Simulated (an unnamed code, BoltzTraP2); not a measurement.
**Band extrema and thermoelectric coefficients of CuI**

How do electrons and holes move in CuI? Find the band edges, their curvature and the transport coefficients against doping.

Program: the unnamed code. Level of theory: DFT LDA, scalar-relativistic, plane waves, PAW. Results are calculated unless marked as measured.

Most raw output is cut from this account.

### 1. Set-up

Symmetry: P-3m1, No. 164, trigonal system. Conventional cell: a = 4.129 Å, b = 4.129 Å, c = 7.478 Å, α = 90.00°, β = 90.00°, γ = 120.00°. Nearest to Cu lie 4 I at 2.58 to 2.68 Å and 3 Cu at 2.74 Å. Nearest to I lie 4 Cu at 2.58 to 2.68 Å. Farther neighbours and most contacts between anions are not listed.

### 2. A first look on a coarse mesh

A cheap first run: it tells metal from semiconductor and sets the mesh and the occupations of what follows.

input.yaml reads:

```yaml
crystal:
  lattice:
    - [4.128618, 0.0, 0.0]
    - [-2.064309, 3.575488, 0.0]
    - [0.0, 0.0, 7.478106]
  atoms:
    - { symbol: Cu, position: [0.666667, 0.333333, 0.589952] }
    - { symbol: Cu, position: [0.333333, 0.666667, 0.410048] }
    - { symbol: I, position: [0.333333, 0.666667, 0.754748] }
    - { symbol: I, position: [0.666667, 0.333333, 0.245252] }
kpoints:
  mp_grid: { grid: [6, 6, 4] }
hamiltonian:
  xc: lda
scf:
  occupations: { method: gaussian, width: 0.1 }
output:
  forces: true
  stress: true
  eigenvalues: true
```

Launch:

```
> dft run input.yaml --threads 2 --pin off --max-ram 5120MiB --backend cpu --events-out ev --progress --plain --runs-dir out
```

Elapsed: 3.8 s, on 2 threads of Intel Xeon Platinum 8488C (Sapphire Rapids), shared host; peak memory 0.48 GiB; 5 s of CPU time.

This step gave:

```
free energy                         : -27823.4983 eV
pressure                            : -3.609 GPa
energy per atom                     : -6955.8746 eV
volume per atom                     : 27.60 Å³
VBM k                               : 0, 0, 0
CBM k                               : 0, 0, 0
gap on the ground-state mesh        : 1.471 eV
direct gap on the ground-state mesh : 1.471 eV
```

Force by atom:

```tsv
atom	x (eV/Å)	y (eV/Å)	z (eV/Å)	size
Cu1	0.000	0.000	-0.046	0.046
Cu2	0.000	0.000	0.046	0.046
I3	0.000	0.000	-0.478	0.478
I4	0.000	0.000	0.478	0.478
```

The cell starts stretched (-3.6 GPa), and the mesh shows a gap of 1.47 eV.

### 3. Relaxing the structure

Band edges move by tens of meV for each per cent of volume, so cell and ions are relaxed before anything is read from the bands.

input.yaml, the sections that differ from step 2:

```yaml
kpoints:
  mp_grid: { grid: [9, 9, 4] }
scf:
  occupations: { method: gaussian, width: 0.02 }
output:
  forces: true
  stress: true
  eigenvalues: true
  write_density: true
  write_potential: true
  elf: true
  volumetric_format: npy
relax:
  adjacent_minimum: "off"
  f_tol: 0.005
  max_steps: 80
  cell: { stress_tol: 0.05 }
# crystal, hamiltonian: as in step 2
```

Elapsed: 38 s, on 2 threads; peak memory 0.57 GiB.

Step by step:

```tsv
step	energy less that of the first step (eV)	largest force component (eV/Å)	pressure (GPa)	volume (Å³)
1	0.0000	0.4788	-3.63	110.39
2	-0.1090	0.2159	0.53	100.26
3	-0.1235	0.0422	0.10	97.77
4	-0.1247	0.0210	0.06	97.60
5	-0.1247	0.0107	-0.02	97.62
6	-0.1248	0.0056	-0.01	97.59
7	-0.1248	0.0001	0.00	97.59
8*	-0.1207	0.0003	-0.01	97.59
```

Relaxation steps marked * repeat the geometry before them on a plane-wave basis chosen anew for their cell, so energy and pressure can jump there.

Forces are held to the 12 operations that the run works with; a distortion that breaks them can't arise in this run.

```tsv
conventional cell, symmetrised	before	after	change
a (Å)	4.129	4.007	-2.9 %
b (Å)	4.129	4.007	-2.9 %
c (Å)	7.478	7.017	-6.2 %
volume (Å³/atom)	27.60	24.40	-11.6 %
```

The atoms that moved most (Å, as changes of fractional coordinates times the final cell):

```tsv
atom	dx	dy	dz	length
I3	0.000	0.000	0.088	0.088
I4	0.000	0.000	-0.088	0.088
Cu2	0.000	0.000	-0.030	0.030
Cu1	0.000	0.000	0.030	0.030
```

Final coordinates:

```xyz
4
Lattice="4.0073 0.0000 0.0000 -2.0037 3.4705 0.0000 0.0000 0.0000 7.0170" Properties=species:S:1:pos:R:3 pbc="T T T"
Cu    2.0037    1.1568    4.1692
Cu    0.0000    2.3136    2.8478
I     0.0000    2.3136    5.3845
I     2.0037    1.1568    1.6326
```

This step gave:

- free energy: -27823.6218 eV
- pressure: -0.006535 GPa
- energy per atom: -6955.9054 eV
- volume per atom: 24.40 Å³
- gap on the ground-state mesh: 1.563 eV
- direct gap on the ground-state mesh: 1.563 eV

ELF in the ac plane at fractional y = 0.333, with atoms of Cu and I within 0.2 Å of it. It is the smooth field of the valence electrons, not physical close to the nuclei.

Ten even steps from '0' (0.02) to '9' (0.89), each cell a mean:
```
01221000000000
35553200000001
67876420000013
78887631000125
77777632111135
77777631111125
67776421111113
46665311232112
34443212586311
22222112798311
11111112465211
11111111222111
11111121111122
11111233333332
21111356666654
31112566555666
42114666323567
62115765232467
63115775242467
62015776433577
51004787766778
30002588777887
00000257788753
00000013455420
```
Columns run along a (4.0 Å), rows up along c (7.0 Å). Atoms in or near the plane, at fractional coordinates: Cu at (0.67, 0.59), I at (0.67, 0.23).

Valence density in the ac plane at fractional y = 0.333, with atoms of Cu and I within 0.2 Å of it. It is the smooth field of the valence electrons, not physical close to the nuclei.

Values in e/Å³, 24 rows by 14 columns, each cell a mean:
```
 0  0  0  0  0  0  0  0  0  0  0  0  0  0
 0  0  0  0  0  0  0  0  0  0  0  0  0  0
 0  0  0  0  0  0  0  0  0  0  0  0  0  0
 0  0  0  0  0  0  0  0  0  0  0  0  0  0
 0  0  0  0  0  0  0  0  0  0  0  0  0  0
 0  0  0  0  0  0  0  0  0  0  0  0  0  0
 0  0  0  0  0  0  0  0  1  1  1  0  0  0
 0  0  0  0  0  0  0  1  3  5  4  1  0  0
 0  0  0  0  0  0  1  3 17 35 22  6  1  0
 0  0  0  0  0  0  1  4 27 58 36  9  1  0
 0  0  0  0  0  0  1  2 12 24 16  4  1  0
 0  0  0  0  0  0  0  1  3  5  3  1  0  0
 0  0  0  0  0  0  0  0  1  1  1  0  0  0
 0  0  0  0  0  0  0  0  0  0  0  0  0  0
 0  0  0  0  0  0  0  0  1  1  1  1  0  0
 0  0  0  0  0  0  0  1  1  1  1  1  1  0
 0  0  0  0  0  0  1  1  5  9  6  3  1  0
 0  0  0  0  0  0  1  3 11 16 13  6  1  1
 0  0  0  0  0  0  1  3 12 17 14  6  1  1
 0  0  0  0  0  0  1  2  7 10  8  3  1  0
 0  0  0  0  0  0  0  1  1  2  2  1  1  0
 0  0  0  0  0  0  0  0  1  1  1  0  0  0
 0  0  0  0  0  0  0  0  0  0  0  0  0  0
 0  0  0  0  0  0  0  0  0  0  0  0  0  0
```
Columns run along a (4.0 Å), rows up along c (7.0 Å). Atoms in or near the plane, at fractional coordinates: Cu at (0.67, 0.59), I at (0.67, 0.23).

Electrostatic potential energy in the ac plane at fractional y = 0.333, with atoms of Cu and I within 0.2 Å of it. With pseudopotentials it is smooth inside the atoms' cores, unlike the true potential.

Values in eV, 24 rows by 14 columns, each cell a mean:
```
 13  13  13  13  13  13  14  14  13  13  13  14  14  14
 13  12  12  12  13  13  14  14  14  14  14  14  14  13
 12  11  10  10  11  12  13  14  14  14  14  14  13  13
 10   9   8   8  10  11  13  13  13  14  13  13  13  12
  9   6   4   5   8  10  12  12  12  12  12  12  12  11
  8   6   4   4   8  10  11  11  10  10  10  11  11  10
  9   7   6   6   9  10   9   6  -2  -7  -4   3   9  10
 10   9   8   9  10  10   6  -6 -25 -32 -27 -14   4   9
 11  11  11  11  11  10   0 -22 -39 -39 -39 -32  -5   8
 11  12  12  12  12  10  -2 -26 -39 -39 -39 -35  -8   7
 12  12  12  12  12  10   2 -18 -37 -39 -38 -28  -2   9
 12  12  12  12  12  11   7  -4 -23 -29 -25 -12   5  10
 11  11  11  11  11  11  10   8   2  -1   1   6  10  11
 11  11  10  10  11  11  11   9   6   5   6   8  10  11
 11  10  10  10  11  11   8   4  -2  -5  -3   2   7  10
 10  11  11  11  11   9   3  -6 -11 -11 -11  -9   1   8
 10  11  12  12  10   7  -6 -11  -1   6   2  -8  -8   3
 10  12  13  12  10   5  -9  -7  12  14  13   0 -11   0
 10  12  13  13  11   5  -9  -6  12  14  13   1 -10   0
 11  13  13  13  11   7  -6 -10   2   9   5  -6  -9   3
 12  13  14  13  12  10   2  -7 -10  -9 -10 -10   0   8
 13  14  14  14  13  12   8   3  -3  -6  -4   0   7  11
 13  14  14  14  14  13  12  11   9   8   9  10  12  13
 14  14  14  14  14  13  13  13  12  12  12  12  13  13
```
Columns run along a (4.0 Å; values clipped at the 3rd and 97th percentile), rows up along c (7.0 Å). Atoms in or near the plane, at fractional coordinates: Cu at (0.67, 0.59), I at (0.67, 0.23).

### 4. Relaxing the structure

This relaxation starts from the cell in which the run before ended, with a plane-wave basis chosen for that cell.

input.yaml, the sections that differ from step 3:

```yaml
crystal:
  lattice:
    - [4.0073328313, 0.0, 0.0]
    - [-2.0036664156, 3.4704520333, 0.0]
    - [0.0, 0.0, 7.0170498059]
  atoms:
    - { symbol: Cu, position: [0.6666666667, 0.3333333333, 0.5941580608] }
    - { symbol: Cu, position: [0.3333333333, 0.6666666667, 0.4058419392] }
    - { symbol: I, position: [0.3333333333, 0.6666666667, 0.767339827] }
    - { symbol: I, position: [0.6666666667, 0.3333333333, 0.232660173] }
output:
  forces: true
  stress: true
  eigenvalues: true
# kpoints, hamiltonian, scf, relax: as in step 3
```

The job ended after 7.2 s (2 threads; peak memory 0.5 GiB; 14 s of CPU time).

Little changed from the start: no atom moved by 0.005 Å and no cell edge by 0.1 %.

### 5. Tight relaxation

The runs that follow take small differences, which need a base closer to rest than an ordinary relaxation gives.

input.yaml, the sections that differ from step 4:

```yaml
scf:
  occupations: { method: fixed }
output:
  forces: true
  stress: true
  eigenvalues: true
  write_density: true
  write_potential: true
  elf: true
  volumetric_format: npy
relax:
  adjacent_minimum: "off"
  f_tol: 0.001
  max_steps: 60
  cell: { stress_tol: 0.01 }
# crystal, kpoints, hamiltonian: as in step 4
```

Run time: 10 s. Hardware: 2 threads; peak memory 0.54 GiB.

Little changed from the start: no atom moved by 0.005 Å and no cell edge by 0.1 %.

This step gave:

```yaml
pressure: -5.75e-4 GPa
volume_per_atom: 24.39 Å³
```

ELF in the ac plane at fractional y = 0.333, with atoms of Cu and I within 0.2 Å of it. It is the smooth field of the valence electrons, not physical close to the nuclei.

Ten even steps from '0' (0.02) to '9' (0.89), each cell a mean:
```
11221000000000
35553200000001
67876420000013
78887631000125
77777632111135
77777631111125
67776421111113
46665311232112
34443212586311
22222112798311
11111112465211
11111111222111
11111121111122
11111233333332
21111356666654
31112566555666
42114666323567
62115765232467
63115775242467
62015776433577
51004787766778
30002588777887
00000257788753
00000013455420
```
Columns run along a (4.0 Å), rows up along c (7.0 Å). Atoms in or near the plane, at fractional coordinates: Cu at (0.67, 0.59), I at (0.67, 0.23).

Valence density in the ac plane at fractional y = 0.333, with atoms of Cu and I within 0.2 Å of it. It is the smooth field of the valence electrons, not physical close to the nuclei.

Ten steps, logarithmic in the rise over the least value, from '_' (0 e/Å³) to '@' (58 e/Å³), each cell a mean:
```
____________________________
____________________________
____________________________
____________________________
____..______________________
____....____________________
________________..::....____
______________..==++==::..__
____________..--##%%##++..__
____________..==%%@@%%**::__
____________..--**%%##==..__
______________..--====::____
________________........____
________________......______
______________..........____
____________....::::::....__
____________..::++++++--....
__________....--**##**++::..
__________..::--**##**++::..
____________..::++**++==....
____________....::--::::..__
______________..........____
____________________________
____________________________
```
Columns run along a (4.0 Å), rows up along c (7.0 Å). Atoms in or near the plane, at fractional coordinates: Cu at (0.67, 0.59), I at (0.67, 0.23).

Electrostatic potential energy in the ac plane at fractional y = 0.333, with atoms of Cu and I within 0.2 Å of it. With pseudopotentials it is smooth inside the atoms' cores, unlike the true potential.

Values in eV, 24 rows by 14 columns, each cell a mean:
```
 13  13  13  13  13  13  14  14  13  13  13  14  14  14
 13  12  12  12  13  13  14  14  14  14  14  14  14  13
 12  11  10  10  11  12  13  14  14  14  14  14  13  13
 10   9   8   8  10  11  13  13  13  14  13  13  13  12
  9   6   4   5   8  10  12  12  12  12  12  12  12  11
  8   6   4   4   8  10  11  11  10  10  10  11  11  11
  9   7   6   6   9  10   9   6  -2  -7  -4   3   9  10
 10   9   8   9  10  10   6  -6 -25 -32 -27 -14   4   9
 11  11  11  11  11  10   0 -22 -39 -39 -39 -32  -5   8
 11  12  12  12  12  10  -2 -26 -39 -39 -39 -35  -8   7
 12  12  12  12  12  10   2 -18 -37 -39 -38 -28  -2   9
 12  12  12  12  12  11   7  -4 -23 -29 -25 -12   5  10
 11  11  11  11  11  11  10   8   2  -1   1   6  10  11
 11  11  10  10  11  11  11   9   6   5   6   8  10  11
 11  10  10  10  11  11   8   4  -2  -5  -3   2   7  10
 10  11  11  11  11   9   3  -6 -11 -11 -11  -9   1   8
 10  11  12  12  10   7  -5 -11  -1   6   2  -8  -8   3
 10  12  13  12  10   5  -9  -7  12  14  13   0 -11   0
 10  12  13  13  11   5  -9  -6  12  14  13   2 -10   0
 11  13  13  13  11   7  -6 -10   2   9   5  -6  -9   3
 12  13  14  13  12  10   2  -7 -10  -9 -10 -10   0   8
 13  14  14  14  13  12   8   3  -3  -6  -4   0   7  11
 13  14  14  14  14  13  12  11   9   8   9  10  12  13
 14  14  14  14  14  13  13  13  12  12  12  12  13  13
```
Columns run along a (4.0 Å; values clipped at the 3rd and 97th percentile), rows up along c (7.0 Å). Atoms in or near the plane, at fractional coordinates: Cu at (0.67, 0.59), I at (0.67, 0.23).

### 6. Bands over the whole zone

Transport needs the bands over the whole zone. They are solved at fixed density on 18×18×8 points, with empty bands.

input.yaml reads:

```yaml
crystal:
  lattice:
    - [4.0071397345, 0.0, 0.0]
    - [-2.0035698672, 3.4702848066, 0.0]
    - [0.0, 0.0, 7.0147263177]
  atoms:
    - { symbol: Cu, position: [0.6666666667, 0.3333333333, 0.594184771] }
    - { symbol: Cu, position: [0.3333333333, 0.6666666667, 0.405815229] }
    - { symbol: I, position: [0.3333333333, 0.6666666667, 0.7674405086] }
    - { symbol: I, position: [0.6666666667, 0.3333333333, 0.2325594914] }
kpoints:
  mp_grid: { grid: [9, 9, 4] }
  band_path:
    path:
      - [[0.0, 0.0, 0.0], [0.5, 0.0, 0.0], [0.33333333, 0.33333333, 0.0], [0.0, 0.0, 0.0], [0.0, 0.0, 0.5], [0.5, 0.0, 0.5], [0.33333333, 0.33333333, 0.5], [0.0, 0.0, 0.5]]
      - [[0.5, 0.0, 0.5], [0.5, 0.0, 0.0]]
      - [[0.33333333, 0.33333333, 0.5], [0.33333333, 0.33333333, 0.0]]
    npoints: 8
hamiltonian:
  xc: lda
scf:
  occupations: { method: gaussian, width: 0.01 }
  n_extra_bands: 10
output:
  eigenvalues: true
  boltztrap: { nscf_kmesh: [18, 18, 8] }
checkpoint:
  read: start.run
  write: ck
  compress: false
  write_wavefunctions: false
  write_every: 100000
```

Run time: 17 s. Hardware: 2 threads; peak memory 0.8 GiB.

Electronic bands along the path, in eV, zero at the Fermi level of the run; v1 is the highest filled band, c1 the lowest empty one:

```tsv
point	v4	v3	v2	v1	c1	c2	c3	c4
Γ	-1.28	-1.26	-0.78	-0.78	0.78	2.25	3.93	4.96
halfway	-2.07	-1.81	-1.30	-0.94	2.01	2.78	3.43	4.74
M	-2.41	-2.39	-2.34	-1.01	2.10	2.31	3.06	4.35
halfway	-2.47	-2.34	-2.23	-1.32	2.22	3.12	3.35	4.55
K	-2.60	-2.29	-2.29	-1.47	1.76	3.79	3.79	6.51
halfway	-2.19	-1.96	-1.46	-1.12	2.39	3.22	3.51	4.45
Γ	-1.28	-1.26	-0.78	-0.78	0.78	2.25	3.93	4.96
halfway	-1.23	-1.23	-0.85	-0.85	1.61	2.29	3.74	4.77
A	-1.15	-1.15	-0.95	-0.95	2.27	2.34	3.73	4.65
halfway	-2.12	-1.84	-1.69	-1.20	2.34	2.77	3.40	4.62
L	-2.48	-2.30	-2.09	-1.30	1.57	1.90	2.82	3.79
halfway	-2.55	-2.21	-2.00	-1.60	2.03	2.10	3.64	4.62
H	-2.62	-2.05	-2.05	-1.77	2.29	2.29	3.18	4.84
halfway	-2.22	-1.87	-1.86	-1.46	2.66	2.75	3.86	4.59
A	-1.15	-1.15	-0.95	-0.95	2.27	2.34	3.73	4.65
jump to L	-2.48	-2.30	-2.09	-1.30	1.57	1.90	2.82	3.79
halfway	-2.48	-2.33	-2.18	-1.15	1.51	2.56	2.91	4.39
M	-2.41	-2.39	-2.34	-1.01	2.10	2.31	3.06	4.35
jump to H	-2.62	-2.05	-2.05	-1.77	2.29	2.29	3.18	4.84
halfway	-2.61	-2.19	-2.19	-1.63	2.33	2.95	2.95	5.94
K	-2.60	-2.29	-2.29	-1.47	1.76	3.79	3.79	6.51
```

The path shows a direct gap of 1.56 eV (valence top at Γ, conduction bottom at Γ).

### 7. Locating the extrema

An extremum need not lie on a mesh point. Small steps around each candidate give slope and curvature, and a Newton step moves towards the true extremum.

input.yaml, the sections that differ from step 6:

```yaml
kpoints:
  mp_grid: { grid: [9, 9, 4] }
output:
  eigenvalues: true
  eigenstates:
    kpoints:
      - [0.0, 0.444444444, -0.375]
      - [0.032075015, 0.428406937, -0.375]
      - [0.0, 0.472222222, -0.375]
      - [0.0, 0.444444444, -0.31885086]
      - [0.022680461, 0.452746069, -0.375]
      - [0.022680461, 0.413462359, -0.375]
      - [0.022680461, 0.433104214, -0.335296562]
      - [0.022680461, 0.433104214, -0.414703438]
      - [0.0, 0.464086299, -0.335296562]
      - [0.0, 0.464086299, -0.414703438]
      - [-0.032075015, 0.460481952, -0.375]
      - [0.0, 0.416666667, -0.375]
      - [0.0, 0.444444444, -0.43114914]
      - [-0.022680461, 0.43614282, -0.375]
      - [-0.022680461, 0.47542653, -0.375]
      - [-0.022680461, 0.455784675, -0.414703438]
      - [-0.022680461, 0.455784675, -0.335296562]
      - [0.0, 0.424802589, -0.414703438]
      - [0.0, 0.424802589, -0.335296562]
# crystal, hamiltonian, scf, checkpoint: as in step 6
```

Elapsed: 3.6 s, on 2 threads; peak memory 0.51 GiB; 7 s of CPU time.

### 8. Locating the extrema

input.yaml, the sections that differ from step 7:

```yaml
output:
  eigenvalues: true
  eigenstates:
    kpoints:
      - [0.0, 0.427721958, -0.336870987]
      - [0.010691672, 0.422376122, -0.336870987]
      - [0.0, 0.436981217, -0.336870987]
      - [0.0, 0.427721958, -0.318154607]
      - [0.007560154, 0.430489166, -0.336870987]
      - [0.007560154, 0.417394596, -0.336870987]
      - [0.007560154, 0.423941881, -0.323636508]
      - [0.007560154, 0.423941881, -0.350105466]
      - [0.0, 0.434269243, -0.323636508]
      - [0.0, 0.434269243, -0.350105466]
      - [-0.010691672, 0.433067793, -0.336870987]
      - [0.0, 0.418462698, -0.336870987]
      - [0.0, 0.427721958, -0.355587367]
      - [-0.007560154, 0.424954749, -0.336870987]
      - [-0.007560154, 0.438049319, -0.336870987]
      - [-0.007560154, 0.431502034, -0.350105466]
      - [-0.007560154, 0.431502034, -0.323636508]
      - [0.0, 0.421174673, -0.350105466]
      - [0.0, 0.421174673, -0.323636508]
# crystal, kpoints, hamiltonian, scf, checkpoint: as in step 7
```

Run time: 3.7 s. Hardware: 2 threads; peak memory 0.51 GiB.

### 9. Effective masses

The curvature is taken from levels at small steps around each extremum, in 13 directions and at two step lengths.

input.yaml, the sections that differ from step 8:

```yaml
output:
  eigenvalues: true
  eigenstates:
    kpoints:
      - [0.0, 0.0, 0.0]
      - [0.005102049, -0.002551024, 0.0]
      - [0.0, 0.004418504, 0.0]
      - [0.0, 0.0, 0.008931427]
      - [0.003607693, 0.001320507, 0.0]
      - [0.003607693, -0.004928201, 0.0]
      - [0.003607693, -0.001803847, 0.006315473]
      - [0.003607693, -0.001803847, -0.006315473]
      [... 204 more points cut here ...]
# crystal, kpoints, hamiltonian, scf, checkpoint: as in step 8
```

It took 13 s on 2 threads; peak memory 0.72 GiB; 26 s of CPU time.

Numbers from this step:

- gap: 1.563 eV
- least direct gap at the extrema: 1.563 eV

Principal masses from central differences at 0.008 and 0.03 1/Å; none where several bands meet, where no mass tensor could be fitted or where the gap at the point is too small for a parabola. Band extrema:

```tsv
band	point	k1	k2	k3	valleys in the zone	degeneracy	E - E_VBM (eV)	direct gap there (eV)	m1 (m_e)	m2 (m_e)	m3 (m_e)	DOS mass of one valley (m_e)	conductivity mass (m_e)	non-parabolicity (1/eV)
conduction	Γ	0	0	0	1	1	1.563	1.563	0.154	0.22	0.22	0.195	0.193	-
conduction	(0,0.43,-0.34)	0	0.4271	-0.3371	6	1	2.097	2.542	0.269	0.295	0.588	0.36	0.34	-
conduction	K	0.3333	0.3333	0	2	1	2.544	3.229	0.302	0.473	0.473	0.408	0.398	-
valence	Γ	0	0	0	1	2	0	1.563	-	-	-	-	-	-
```

Cartesian directions of the cell. Directional masses, by row:

```tsv
band	point	branch from the edge	offset from the edge (eV)	m along 100 (m_e)	m along 010 (m_e)	m along 001 (m_e)	m along 110 (m_e)	m along 101 (m_e)	m along 011 (m_e)	m along 111 (m_e)
conduction	Γ	1	0	0.22	0.22	0.154	0.22	0.181	0.181	0.193
conduction	(0,0.43,-0.34)	1	0	0.295	0.56	0.275	0.386	0.285	0.32	0.312
conduction	K	1	0	0.473	0.473	0.302	0.473	0.369	0.369	0.398
valence	Γ	1	0	3.03	3.04	2.45	3.04	2.75	3.97	2.31
valence	Γ	2	0	0.204	0.204	2.45	0.204	0.376	0.361	0.301
```

The refined gap is 1.563 eV, within a few meV of the value on the ground-state mesh. Spin–orbit coupling is left out, and with these heavy atoms it can move the edges and change the masses.

(Part 1 of 2 ends here.)

[Launcher and loader lines and one remark on files are left out of these logs.]

[Logs are printed without paths, hosts, clocks, repeated set-up lines and the standing remarks that a program may print on its own settings, such as how far it seeks lower states.]

[Hosts, paths, dates, database ids (printed as entryN), source tags and the programs' standing remarks are cut or masked in the printed files.]
